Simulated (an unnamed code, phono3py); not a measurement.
# ZnS (F-43m): solver, mesh and scattering choices in phono3py, part 2 of 4

The second- and third-order constants of ZnS come from an earlier supercell run; what does phono3py make of them?

Measurements to reproduce:
- thermal conductivity 27 W/m/K near room temperature (given in “Combining the AFLOW GIBBS and Elastic Libraries to efficiently and robustly screen thermo-mechanical properties of solids”, 2017, arXiv:1611.05714)

The unnamed code and phono3py 4.10.0; DFT LDA, scalar-relativistic, plane waves, PAW; PAW set soft_1 (the session's first sound run).

So far, κ at 300 K (W/m/K): step 3 (relaxation-time solution) 64.3; step 5 (isotopes none) 88.2.

The database entry behind the starting cell differs from later determinations by our own check (about 0.1 % short), so it need not match the best structure at ambient conditions.

## 6. Another q-mesh, third order supercell 4×4×4, supercell 8×8×8

Level of this step: DFT LDA, scalar-relativistic, plane waves, PAW; PAW set soft_1; phono3py on the unnamed code's force constants (phono3py).

The q-mesh of the transport sums changes, with the same scattering terms.

The input, phono3py.yaml:

```yaml
phono3py:
  version: "4.10.0"
  frequency_unit_conversion_factor: 15.633302
  symmetry_tolerance: 1.00000e-05

physical_unit:
  atomic_mass: "AMU"
  length: "angstrom"

space_group:
  type: "F-43m"
  number: 216
  Hall_symbol: "F -4 2 3"

primitive_matrix:
- [  1.000000000000000,  0.000000000000000,  0.000000000000000 ]
- [  0.000000000000000,  1.000000000000000,  0.000000000000000 ]
- [  0.000000000000000,  0.000000000000000,  1.000000000000000 ]

supercell_matrix:
- [   4,   0,   0 ]
- [   0,   4,   0 ]
- [   0,   0,   4 ]

# [primitive_cell block left out]
unit_cell:
  lattice:
  - [     0.000000000000000,     2.648356991800000,     2.648356991800000 ] # a
  - [     2.648356991800000,     0.000000000000000,     2.648356991800000 ] # b
  - [     2.648356991800000,     2.648356991800000,     0.000000000000000 ] # c
  points:
  - symbol: Zn # 1
    coordinates: [  0.250000000000000,  0.250000000000000,  0.250000000000000 ]
    mass: 65.380000
    reduced_to: 1
  - symbol: S # 2
    coordinates: [  0.000000000000000,  0.000000000000000,  0.000000000000000 ]
    mass: 32.060000
    reduced_to: 2

# [supercell block left out]
phonon_supercell_matrix:
- [   8,   0,   0 ]
- [   0,   8,   0 ]
- [   0,   0,   8 ]

# [phonon_primitive_cell block left out]
# [phonon_supercell block left out]
nac:
  born_effective_charge:
  - # 1 (Zn)
    - [  1.898162144777372,  0.000000000000000,  0.000000000000000 ]
    - [  0.000000000000000,  1.898162144777372,  0.000000000000000 ]
    - [  0.000000000000000,  0.000000000000000,  1.898162144777372 ]
  - # 2 (S)
    - [ -1.898162144777372,  0.000000000000000,  0.000000000000000 ]
    - [  0.000000000000000, -1.898162144777372,  0.000000000000000 ]
    - [  0.000000000000000,  0.000000000000000, -1.898162144777372 ]
  dielectric_constant:
    - [  6.175003990077526,  0.000000000000000,  0.000000000000000 ]
    - [  0.000000000000000,  6.175003990077526,  0.000000000000000 ]
    - [  0.000000000000000,  0.000000000000000,  6.175003990077525 ]
  unit_conversion_factor: 14.399645
```

Run with:

```bash
$ phono3py phono3py.yaml --mesh 5 5 5 --br --isotope --ts 100 300 600
```

Output:

```text
[banner, memory and clock lines left out]
Rust backend (phonors) using rayon (8 threads).
Running in phono3py.load mode.
Spglib version 2.8.0
----------------------------- General settings -----------------------------
Run mode: conductivity-RTA
HDF5 data compression filter: gzip
Crystal structure was read from "phono3py.yaml".
Supercell (dim): [4 4 4]
Phonon supercell (dim-fc2): [8 8 8]
Primitive matrix:
  [1. 0. 0.]
  [0. 1. 0.]
  [0. 0. 1.]
Spacegroup: F-43m (216)
Use -v option to watch primitive cell, unit cell, and supercell structures.
NAC parameters were read from "phono3py.yaml".
fc3 was read from "fc3.hdf5".
fc2 was read from "fc2.hdf5".
----------------------------- Force constants ------------------------------
Max drift of fc3: 0.00000600 (xzy) 0.00000600 (xzy) 0.00000600 (xyz)
Max drift of fc2: -0.00001600 (xx) -0.00001600 (xx)
--------------------------- Calculation settings ---------------------------
Non-analytical term correction (NAC): True
NAC unit conversion factor:  14.39964
BZ integration: Tetrahedron-method
Temperature:  100.0  300.0  600.0
Cutoff frequency: 0.01
Mesh sampling: [ 5 5 5 ]
Generating grid system ... [ 5 5 5 ]
fc3-r2q-transformation over three atoms: True
--------------------------- Phonon calculations ----------------------------
  PRB 50, 13035(R) (1994), PRB 55, 10355 (1997)
  G-cutoff distance: 1.24, Number of G-points: 307, Lambda: 0.32
Running harmonic phonon calculations...
-------------------- Lattice thermal conductivity (RTA) --------------------
Running heat capacity calculations...
Running velocity calculations...
Running isotope scattering calculations with tetrahedron method...
======================= Grid point 0 (1/10) =======================
q-point: ( 0.00  0.00  0.00)
Boundary mean free path (millimeter): 1000.000
Mass variance parameters: 5.98e-04 1.65e-04
Number of triplets: 10
Frequency     group velocity (x, y, z)     |gv|
  -0.009   (   0.000    0.000    0.000)    0.000
  -0.009   (   0.000    0.000    0.000)    0.000
  -0.009   (   0.000    0.000    0.000)    0.000
   8.716   (  -0.000    0.000    0.000)    0.000
   8.716   (  -0.000    0.000    0.000)    0.000
   8.716   (  -0.000    0.000    0.000)    0.000
======================= Grid point 1 (2/10) =======================
q-point: ( 0.20  0.00  0.00)
Boundary mean free path (millimeter): 1000.000
Mass variance parameters: 5.98e-04 1.65e-04
Number of triplets: 19
Frequency     group velocity (x, y, z)     |gv|
   1.514   (  -8.739    8.739    8.739)   15.136
   1.514   (  -8.739    8.739    8.739)   15.136
   3.613   ( -27.542   27.542   27.542)   47.704
   8.877   (  -2.476    2.476    2.476)    4.288
   8.877   (  -2.476    2.476    2.476)    4.288
  10.388   (   0.509   -0.509   -0.509)    0.882
[7 grid points left out]
======================= Grid point 40 (10/10) =======================
q-point: ( 0.60  0.40  0.20)
Boundary mean free path (millimeter): 1000.000
Mass variance parameters: 5.98e-04 1.65e-04
Number of triplets: 39
Frequency     group velocity (x, y, z)     |gv|
   3.010   (   0.000    0.589    7.466)    7.489
   3.486   (  -0.000   10.215    3.016)   10.650
   5.790   (  -0.000   -2.539    9.350)    9.688
   9.388   (  -0.000   -1.958   -0.123)    1.962
   9.710   (   0.000   -0.049    5.851)    5.851
  10.450   (  -0.000    3.683    0.344)    3.699
=================== End of collection of collisions ===================
----------- Thermal conductivity (W/m-k) with tetrahedron method -----------
#  T(K)        xx         yy         zz         yz         xz         xy
  100.0      79.121     79.121     79.121      0.000     -0.000     -0.000
  300.0      25.397     25.397     25.397      0.000     -0.000     -0.000
  600.0      13.428     13.428     13.428      0.000     -0.000     -0.000

Thermal conductivity related properties were written into
"kappa-m555.hdf5".
Summary of calculation was written in "phono3py.yaml".
```

Run time: 11 s. Hardware: 8 threads of AMD EPYC 7R43, shared host; peak memory 0.26 GiB; 11 s of CPU time.

Numbers from this step:

| Property | Result |
| --- | --- |
| κ at 300 K | 25.4 W/m/K |
| κ xx, yy, zz at 300 K | 25.4, 25.4, 25.4 W/m/K |

W/m/K. Kappa, by row:

```
T (K)     xx     yy     zz  yz  xz  xy
  100  79.12  79.12  79.12   0   0   0
  300   25.4   25.4   25.4   0   0   0
  600  13.43  13.43  13.43   0   0   0
```

This mesh is too coarse for the transport sums: κ at 300 K comes out at 25.4 against 64.3 W/(m K) in the base run.

## 7. Another q-mesh, third order supercell 4×4×4, supercell 8×8×8 (run 2)

The q-mesh of the transport sums changes, with the same scattering terms.

phono3py.yaml is that of step 6.

Run with:

```bash
$ phono3py phono3py.yaml --mesh 7 7 7 --br --isotope --ts 100 300 600
```

Output:

```text
[banner, memory and clock lines left out]
Rust backend (phonors) using rayon (8 threads).
Running in phono3py.load mode.
Spglib version 2.8.0
----------------------------- General settings -----------------------------
Run mode: conductivity-RTA
HDF5 data compression filter: gzip
Crystal structure was read from "phono3py.yaml".
Supercell (dim): [4 4 4]
Phonon supercell (dim-fc2): [8 8 8]
Primitive matrix:
  [1. 0. 0.]
  [0. 1. 0.]
  [0. 0. 1.]
Spacegroup: F-43m (216)
Use -v option to watch primitive cell, unit cell, and supercell structures.
[...]
9.750   (   6.124    1.431    0.000)    6.289
  10.491   (  -1.495    1.036   -0.000)    1.819
=================== End of collection of collisions ===================
----------- Thermal conductivity (W/m-k) with tetrahedron method -----------
#  T(K)        xx         yy         zz         yz         xz         xy
  100.0     115.417    115.417    115.417      0.000      0.000     -0.000
  300.0      45.742     45.742     45.742      0.000     -0.000     -0.000
  600.0      26.821     26.821     26.821      0.000     -0.000     -0.000

Thermal conductivity related properties were written into
"kappa-m777.hdf5".
Summary of calculation was written in "phono3py.yaml".
```

The job ended after 11 s (8 threads; peak memory 0.26 GiB).

W/m/K. Kappa, by row:

```
T (K)     xx     yy     zz  yz  xz  xy
  100  115.4  115.4  115.4   0   0   0
  300  45.74  45.74  45.74   0   0   0
  600  26.82  26.82  26.82   0   0   0
```

This mesh is too coarse for the transport sums: κ at 300 K comes out at 45.7 against 64.3 W/(m K) in the base run.

## 8. Another q-mesh, third order supercell 4×4×4, supercell 8×8×8 (run 3)

The q-mesh of the transport sums changes, with the same scattering terms.

phono3py.yaml is that of step 7.

Run with:

```bash
$ phono3py phono3py.yaml --mesh 11 11 11 --br --isotope --ts 100 300 600
```

Output:

```text
[banner, memory and clock lines left out]
Rust backend (phonors) using rayon (8 threads).
Running in phono3py.load mode.
Spglib version 2.8.0
----------------------------- General settings -----------------------------
Run mode: conductivity-RTA
HDF5 data compression filter: gzip
Crystal structure was read from "phono3py.yaml".
Supercell (dim): [4 4 4]
Phonon supercell (dim-fc2): [8 8 8]
Primitive matrix:
  [1. 0. 0.]
  [0. 1. 0.]
  [0. 0. 1.]
Spacegroup: F-43m (216)
Use -v option to watch primitive cell, unit cell, and supercell structures.
[...]
9.807   (   4.325    0.841    0.000)    4.406
  10.483   (  -1.088    0.904   -0.000)    1.415
=================== End of collection of collisions ===================
----------- Thermal conductivity (W/m-k) with tetrahedron method -----------
#  T(K)        xx         yy         zz         yz         xz         xy
  100.0     169.781    169.781    169.781      0.000     -0.000     -0.000
  300.0      73.750     73.750     73.750      0.000     -0.000     -0.000
  600.0      44.020     44.020     44.020      0.000     -0.000     -0.000

Thermal conductivity related properties were written into
"kappa-m111111.hdf5".
Summary of calculation was written in "phono3py.yaml".
```

Run time: 16 s. Hardware: 8 threads; peak memory 0.26 GiB.

W/m/K. Kappa, by row:

```
T (K)     xx     yy     zz  yz  xz  xy
  100  169.8  169.8  169.8   0   0   0
  300  73.75  73.75  73.75   0   0   0
  600  44.02  44.02  44.02   0   0   0
```

κ at 300 K goes from 64.3 in the base run to 73.8 W/(m K).

## 9. Another q-mesh, third order supercell 4×4×4, supercell 8×8×8 (run 4)

The q-mesh of the transport sums changes, with the same scattering terms.

phono3py.yaml is that of step 8.

Run with:

```bash
$ phono3py phono3py.yaml --mesh 15 15 15 --br --isotope --ts 100 300 600
```

Output:

```text
[banner, memory and clock lines left out]
Rust backend (phonors) using rayon (8 threads).
Running in phono3py.load mode.
Spglib version 2.8.0
----------------------------- General settings -----------------------------
Run mode: conductivity-RTA
HDF5 data compression filter: gzip
Crystal structure was read from "phono3py.yaml".
Supercell (dim): [4 4 4]
Phonon supercell (dim-fc2): [8 8 8]
Primitive matrix:
  [1. 0. 0.]
  [0. 1. 0.]
  [0. 0. 1.]
Spacegroup: F-43m (216)
Use -v option to watch primitive cell, unit cell, and supercell structures.
[...]
9.826   (   3.244    0.565    0.000)    3.293
  10.480   (  -0.809    0.755   -0.000)    1.106
=================== End of collection of collisions ===================
----------- Thermal conductivity (W/m-k) with tetrahedron method -----------
#  T(K)        xx         yy         zz         yz         xz         xy
  100.0     195.880    195.880    195.880      0.000     -0.000     -0.000
  300.0      63.249     63.249     63.249      0.000     -0.000     -0.000
  600.0      34.801     34.801     34.801      0.000     -0.000     -0.000

Thermal conductivity related properties were written into
"kappa-m151515.hdf5".
Summary of calculation was written in "phono3py.yaml".
```

Elapsed: 40 s, on 8 threads; peak memory 0.26 GiB.

W/m/K. Kappa, by row:

```
T (K)     xx     yy     zz  yz  xz  xy
  100  195.9  195.9  195.9   0   0   0
  300  63.25  63.25  63.25   0   0   0
  600   34.8   34.8   34.8   0   0   0
```

κ at 300 K goes from 64.3 in the base run to 63.2 W/(m K).

## 10. Another q-mesh, third order supercell 4×4×4, supercell 8×8×8 (run 5)

The q-mesh of the transport sums changes, with the same scattering terms.

phono3py.yaml is that of step 9.

Run with:

```bash
$ phono3py phono3py.yaml --mesh 19 19 19 --br --isotope --ts 100 300 600
```

Output:

```text
[banner, memory and clock lines left out]
Rust backend (phonors) using rayon (8 threads).
Running in phono3py.load mode.
Spglib version 2.8.0
----------------------------- General settings -----------------------------
Run mode: conductivity-RTA
HDF5 data compression filter: gzip
Crystal structure was read from "phono3py.yaml".
Supercell (dim): [4 4 4]
Phonon supercell (dim-fc2): [8 8 8]
Primitive matrix:
  [1. 0. 0.]
  [0. 1. 0.]
  [0. 0. 1.]
Spacegroup: F-43m (216)
Use -v option to watch primitive cell, unit cell, and supercell structures.
[...]
9.834   (   2.576    0.417    0.000)    2.610
  10.479   (  -0.633    0.639    0.000)    0.899
=================== End of collection of collisions ===================
----------- Thermal conductivity (W/m-k) with tetrahedron method -----------
#  T(K)        xx         yy         zz         yz         xz         xy
  100.0     196.592    196.592    196.592      0.000     -0.000     -0.000
  300.0      66.006     66.006     66.006      0.000     -0.000     -0.000
  600.0      36.792     36.792     36.792      0.000     -0.000     -0.000

Thermal conductivity related properties were written into
"kappa-m191919.hdf5".
Summary of calculation was written in "phono3py.yaml".
```

Run time: 2.1 min. Hardware: 8 threads; peak memory 0.26 GiB.

W/m/K. Kappa, by row:

```
T (K)     xx     yy     zz  yz  xz  xy
  100  196.6  196.6  196.6   0   0   0
  300  66.01  66.01  66.01   0   0   0
  600  36.79  36.79  36.79   0   0   0
```

κ at 300 K goes from 64.3 in the base run to 66.0 W/(m K).

## 11. Another q-mesh, third order supercell 4×4×4, supercell 8×8×8 (run 6)

The q-mesh of the transport sums changes, with the same scattering terms.

phono3py.yaml is that of step 10.

Run with:

```bash
$ phono3py phono3py.yaml --mesh 23 23 23 --br --isotope --ts 100 300 600
```

Output:

```text
[banner, memory and clock lines left out]
Rust backend (phonors) using rayon (8 threads).
Running in phono3py.load mode.
Spglib version 2.8.0
----------------------------- General settings -----------------------------
Run mode: conductivity-RTA
HDF5 data compression filter: gzip
Crystal structure was read from "phono3py.yaml".
Supercell (dim): [4 4 4]
Phonon supercell (dim-fc2): [8 8 8]
Primitive matrix:
  [1. 0. 0.]
  [0. 1. 0.]
  [0. 0. 1.]
Spacegroup: F-43m (216)
Use -v option to watch primitive cell, unit cell, and supercell structures.
NAC parameters were read from "phono3py.yaml".
fc3 was read from "fc3.hdf5".
fc2 was read from "fc2.hdf5".
----------------------------- Force constants ------------------------------
Max drift of fc3: 0.00000600 (xzy) 0.00000600 (xzy) 0.00000600 (xyz)
Max drift of fc2: -0.00001600 (xx) -0.00001600 (xx)
--------------------------- Calculation settings ---------------------------
Non-analytical term correction (NAC): True
NAC unit conversion factor:  14.39964
BZ integration: Tetrahedron-method
Temperature:  100.0  300.0  600.0
Cutoff frequency: 0.01
Mesh sampling: [ 23 23 23 ]
Generating grid system ... [ 23 23 23 ]
fc3-r2q-transformation over three atoms: True
--------------------------- Phonon calculations ----------------------------
  PRB 50, 13035(R) (1994), PRB 55, 10355 (1997)
  G-cutoff distance: 1.24, Number of G-points: 307, Lambda: 0.32
Running harmonic phonon calculations...
-------------------- Lattice thermal conductivity (RTA) --------------------
Running heat capacity calculations...
Running velocity calculations...
Running isotope scattering calculations with tetrahedron method...
======================= Grid point 0 (1/364) =======================
q-point: ( 0.00  0.00  0.00)
Boundary mean free path (millimeter): 1000.000
Mass variance parameters: 5.98e-04 1.65e-04
Number of triplets: 364
Frequency     group velocity (x, y, z)     |gv|
  -0.009   (   0.000    0.000    0.000)    0.000
  -0.009   (   0.000    0.000    0.000)    0.000
  -0.009   (   0.000    0.000    0.000)    0.000
[...]
======================= Grid point 1 (2/364) =======================
q-point: ( 0.04  0.00  0.00)
Boundary mean free path (millimeter): 1000.000
Mass variance parameters: 5.98e-04 1.65e-04
Number of triplets: 1156
Frequency     group velocity (x, y, z)     |gv|
[...]
8.726   (  -0.823    0.823    0.823)    1.425
  10.403   (   0.108   -0.108   -0.108)    0.187
[322 grid points left out]
======================= Grid point 1799 (325/364) =======================
q-point: ( 0.48  0.35  0.13)
Boundary mean free path (millimeter): 1000.000
Mass variance parameters: 5.98e-04 1.65e-04
Number of triplets: 3180
```

The job ended after 6.7 min (8 threads; peak memory 0.26 GiB).

The run was cut off at its time limit.

## 12. Mesh convergence

This step: DFT LDA, scalar-relativistic, plane waves, PAW; PAW set soft_1 (phono3py 4.10.0).

Series, by row:

```
mesh points along each axis  kappa at 100 K (W/m/K)  kappa at 300 K (W/m/K)  kappa at 600 K (W/m/K)  seconds
                          5                   79.12                    25.4                   13.43    10.89
                          7                   115.4                   45.74                   26.82    11.42
                         11                   169.8                   73.75                   44.02     15.9
                         15                   195.9                   63.25                    34.8    40.08
                         19                   196.6                   66.01                   36.79    127.9
```

(Continued in part 3 of 4.)

[Logs are printed without paths, hosts, clocks, repeated set-up lines and the standing remarks that a program may print on its own settings, such as how far it seeks lower states.]

[Hosts, paths, dates, database ids (printed as entryN), source tags and the programs' standing remarks are cut or masked in the printed files.]

[A step with changed settings may run another functional than the one named; its input shows which.]

[Pressures of single members of a volume series are the stress at the run's cutoff; with an incomplete basis they can lie off −dE/dV of the same runs, and they are not shown converged.]
